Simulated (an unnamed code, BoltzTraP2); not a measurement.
# O: band edges, effective masses and transport, part 5 of 5

Aim: where do the bands of O have their extrema, how heavy are electrons and holes, and what Seebeck coefficient follows?

unnamed code; DFT LDA, scalar-relativistic, plane waves, PAW.

So far, gap on the ground-state mesh (eV): step 2 (a first look on a coarse mesh) 0.425; step 3 (rough relaxation) 0.764; step 4 (relaxing the structure) 0.867; step 5 (tighter thresholds) 0.871; step 9 (effective masses) 0.871. Also hole density-of-states mass at 300 K (m_e): step 10 (transport from the interpolated bands) 2.06.

**11. BoltzTraP2**

A public code on the same bands checks the own sums.

This step: DFT LDA, scalar-relativistic, plane waves, PAW; rigid bands, constant relaxation time (BoltzTraP2 26.3.1).

Launch:

```sh
$ btp2 -vv -n 2 interpolate -m 5 -e -0.1 -E 0.1 boltztrap.boltztrap
$ btp2 -vv -n 2 integrate interpolation.bt2 250:800:250
```

Numbers of over 12 decimals in the logs are rounded to 6 here.

What it wrote:

```text
[... loader messages cut ...]
INFO    │ successfully loaded a VASP calculation
INFO    │ Fermi energy: 0.104609
INFO    │ Number of independent second-order linear response tensors: 4
INFO    │ Nvalence (before BANDANA) = 24.0
INFO    │ BANDANA output
INFO    │ 10 0.018341 0.082963 True
INFO    │ 11 0.026107 0.088596 True
INFO    │ 12 0.120622 0.178034 True
INFO    │ 13 0.152286 0.179396 True
INFO    │ Nvalence (after BANDANA chops off low and high lying bands) = 4.0
INFO    │ there are 372 irreducible k points in the input
INFO    │ 1860 irreducible k points have been requested
INFO    │ 4 unique rotations
INFO    │ 7440 total k points in the sphere
INFO    │ 1996 irreducible k points have been generated
INFO    │ the interpolation took 0.214 s
INFO    │ about to save the results to <dir>
INFO    │ saving the results took 0.0275 s
INFO    │ successfully loaded a BT2 calculation
INFO    │ Fermi energy: 0.104609
INFO    │ sucessfully loaded interpolation.bt2
INFO    │ rebuilding the bands took 0.0953 s
INFO    │ computing the DOS took 0.028 s
INFO    │ smoothing the DOS took 0.000516 s
INFO    │ Temperatures: [250. 500. 750.]
INFO    │ Fermi level from DFT: 0.104609
INFO    │ Refined Fermi level: 0.104936
INFO    │ Intrinsic chemical potential for each T: [0.10493591 0.10493591 0.10493591]
INFO    │ Chemical potentials: [0.04035362 0.04074861 0.04114361 0.04153861 0.04193361 0.04232861
INFO    │  ...
INFO    │ computing the FD moments took 0.06 s
INFO    │ trace output file: interpolation.trace
INFO    │ conductivity/seebeck output file: interpolation.condtens
INFO    │ Hall coefficient output file: interpolation.halltens
INFO    │ JSON output file: interpolation.btj
```

The job ended after 3.2 s (2 threads of Arm Neoverse V2, shared host; peak memory 0.39 GiB).

Resolved: 1.6 or more steps of the interpolation mesh to the thermal or Fermi wavevector, and some 400 points in the thermal shell; interpolated between the rows of .condtens and .halltens to the stated doping. Transport, by row:

```
T (K)  doping (cm^-3, + holes)  mu - E_VBM (eV)  S x (uV/K)  S y (uV/K)  S z (uV/K)  sigma/tau x (1/(Ω m s))  sigma/tau y (1/(Ω m s))  sigma/tau z (1/(Ω m s))  kappa_e/tau x (W/(m K s))  kappa_e/tau y (W/(m K s))  kappa_e/tau z (W/(m K s))  R_H xyz, B along z (cm³/C)  resolved by the mesh
  250                 -1.00e21            1.204         3.7       -13.2         -36                  7.45e18                  3.00e19                  3.31e19                    5.49e13                    2.11e14                    2.82e14                    -0.00694                    no
  250                 -3.00e20            1.056       -43.1       -27.3       -71.1                  4.04e18                  1.18e19                  1.68e19                    2.19e13                    8.67e13                    9.06e13                      -0.023                    no
  250                 -1.00e20           0.9651       -69.4      -105.4       -54.2                  1.65e18                  5.17e18                  6.44e18                    9.42e12                    2.38e13                    3.91e13                     -0.0617                    no
  250                 -3.00e19           0.9086      -154.1      -159.2      -169.6                  6.30e17                  1.45e18                  2.53e18                    1.99e12                    1.01e13                    5.92e12                      -0.236                    no
  250                 -1.00e19           0.8743      -238.4      -203.4      -289.3                  1.90e17                  5.98e17                  6.83e17                    5.81e11                    3.76e12                    1.34e12                      -0.588                    no
  250                 -1.00e18           0.8198      -432.8        -383      -500.9                  1.80e16                  7.14e16                  5.92e16                    5.37e10                    3.67e11                    1.11e11                       -4.99                    no
  250                  1.00e18           0.0853       575.7       555.5       563.4                  5.91e15                  2.96e16                  2.12e16                    2.98e10                    1.50e11                    1.08e11                        5.68                    no
  250                  1.00e19           0.0345         378       361.7       365.9                  5.92e16                  2.91e17                  2.11e17                    3.04e11                    1.46e12                    1.10e12                       0.574                    no
  250                  3.00e19           0.0083       285.2       274.8       274.2                  1.78e17                  8.56e17                  6.27e17                    9.38e11                    4.17e12                    3.41e12                       0.193                    no
  250                  1.00e20          -0.0259       191.1       184.2       186.5                  5.81e17                  2.81e18                  2.00e18                    3.25e12                    1.28e13                    1.16e13                      0.0564                    no
  250                  3.00e20          -0.0693       123.8       103.7         121                  1.70e18                  7.84e18                  5.78e18                    1.00e13                    4.10e13                    3.56e13                      0.0181                    no
  250                  1.00e21          -0.1372        83.5          65        99.6                  5.15e18                  1.96e19                  1.80e19                    3.04e13                    1.07e14                    1.07e14                     0.00371                    no
  500                 -1.00e21            1.194       -13.3       -53.9       -55.1                  8.02e18                  3.12e19                  3.87e19                    9.40e13                    3.74e14                    4.86e14                    -0.00674                    no
  500                 -3.00e20            1.041       -76.4       -94.6       -99.4                  3.74e18                  1.22e19                  1.59e19                    3.71e13                    1.44e14                    1.65e14                     -0.0217                    no
  500                 -1.00e20           0.9451      -139.1      -158.6      -150.1                  1.49e18                  4.72e18                  5.98e18                    1.52e13                    4.53e13                    6.72e13                     -0.0639                    no
  500                 -3.00e19           0.8719      -228.7      -246.3      -240.1                  5.02e17                  1.47e18                  1.99e18                    4.29e12                    1.45e13                    1.79e13                      -0.216                    no
  500                 -1.00e19           0.8179      -319.4      -330.9        -335                  1.71e17                  5.08e17                  6.67e17                    1.37e12                    5.13e12                    5.51e12                      -0.638                    no
  500                 -1.00e18           0.7156        -516      -523.5      -534.3                  1.71e16                  5.20e16                  6.63e16                    1.33e11                    5.27e11                    5.28e11                       -6.28                    no
  500                  1.00e18           0.2268       695.9       666.5         704                  5.37e15                  2.28e16                  1.89e16                    6.46e10                    1.96e11                    2.50e11                        5.18                   yes
  500                  1.00e19            0.127       498.3       468.8       506.7                  5.37e16                  2.27e17                  1.89e17                    6.44e11                    1.95e12                    2.49e12                       0.517                   yes
  500                  3.00e19           0.0785         405       375.5         414                  1.61e17                  6.75e17                  5.65e17                    1.93e12                    5.80e12                    7.47e12                       0.171                   yes
  500                  1.00e20           0.0226       306.2       276.2       316.8                  5.30e17                  2.19e18                  1.86e18                    6.40e12                    1.90e13                    2.47e13                      0.0504                   yes
  500                  3.00e20          -0.0348       224.2       192.5       238.3                  1.55e18                  6.10e18                  5.47e18                    1.87e13                    5.46e13                    7.20e13                      0.0158                   yes
  500                  1.00e21          -0.1124       151.9       118.7       170.3                  4.86e18                  1.64e19                  1.77e19                    5.63e13                    1.53e14                    2.16e14                     0.00359                    no
  750                 -1.00e21            1.174       -38.8       -86.1       -78.7                  7.66e18                  2.97e19                  3.76e19                    1.25e14                    5.12e14                    6.25e14                    -0.00713                    no
  750                 -3.00e20            1.016      -106.7      -139.7      -136.1                  3.34e18                  1.14e19                  1.46e19                    4.67e13                    1.83e14                    2.25e14                     -0.0227                    no
  750                 -1.00e20           0.9091      -183.4      -211.5      -206.9                  1.30e18                  4.24e18                  5.43e18                    1.76e13                    6.30e13                    8.27e13                     -0.0673                    no
  750                 -3.00e19           0.8162      -279.1      -305.1      -300.9                  4.21e17                  1.33e18                  1.72e18                    5.39e12                    1.94e13                    2.49e13                      -0.224                    no
  750                 -1.00e19           0.7406      -371.1      -395.6      -393.1                  1.43e17                  4.50e17                  5.83e17                    1.83e12                    6.69e12                    8.35e12                      -0.667                    no
  750                 -1.00e18           0.5927      -537.1      -561.3      -563.1                  1.54e16                  4.84e16                  6.23e16                    6.44e11                    2.21e12                    2.59e12                       -6.11                    no
  750                  1.00e18           0.3932       592.6       555.9       579.2                  5.85e15                  2.01e16                  2.18e16                    1.29e12                    3.89e12                    5.33e12                         1.7                   yes
  750                  1.00e19           0.2472       570.8       533.1         591                  4.92e16                  1.71e17                  1.81e17                    9.25e11                    2.41e12                    3.79e12                        0.44                   yes
  750                  3.00e19           0.1755       478.8         441       499.5                  1.47e17                  5.08e17                  5.41e17                    2.39e12                    6.07e12                    9.75e12                       0.147                   yes
  750                  1.00e20           0.0955       377.4       339.6       398.6                  4.87e17                  1.66e18                  1.80e18                    7.72e12                    1.95e13                    3.16e13                      0.0433                   yes
  750                  3.00e20           0.0184       288.4       250.7       310.4                  1.44e18                  4.74e18                  5.35e18                    2.25e13                    5.64e13                    9.19e13                      0.0136                   yes
  750                  1.00e21          -0.0772       199.7       163.2       222.6                  4.63e18                  1.36e19                  1.76e19                    6.89e13                    1.68e14                    2.84e14                     0.00326                   yes
```

**12. Summary of results**

| Quantity | Value |
| --- | --- |
| gap | 0.872 eV, indirect |
| valence-band maximum | Z |
| conduction-band minimum | C |
| electron masses (mₑ) | 0.297, 0.519, 2.14 |
| hole masses (mₑ) | 0.911, 1.04, 7.24 |
| Seebeck coefficient at 300 K, n-type 1e19 cm⁻³ (x, y, z) | -258, -262, -262 µV/K |
| Seebeck coefficient at 300 K, p-type 1e19 cm⁻³ (x, y, z) | 401, 391, 398 µV/K |

O has an indirect gap of 0.87 eV at this level, from Z to C, with conductivity masses of 0.52 mₑ (from the curvature) for electrons and 1.4 mₑ for holes. The conduction valley is strongly anisotropic: its heaviest mass is 7.2 times its lightest. At low doping and high temperature, carriers excited across this gap cut the Seebeck coefficient and raise the Lorenz number. Between 1e17 and 1e18 cm⁻³ the Seebeck coefficient of holes falls by 198 µV/K, the (k/e) ln 10 = 198 µV/K a decade of a non-degenerate gas. Semilocal functionals usually give gaps that are too small, and light masses that are too light along with them. Heavy hole masses rest on level differences of a few meV, which the changing plane-wave count disturbs at this cutoff; they can be off by a quarter.

[Launcher and loader lines and one remark on files are left out of these logs.]

[Logs are printed without paths, hosts, clocks, repeated set-up lines and the standing remarks that a program may print on its own settings, such as how far it seeks lower states.]

[Hosts, paths, dates, database ids (printed as entryN), source tags and the programs' standing remarks are cut or masked in the printed files.]
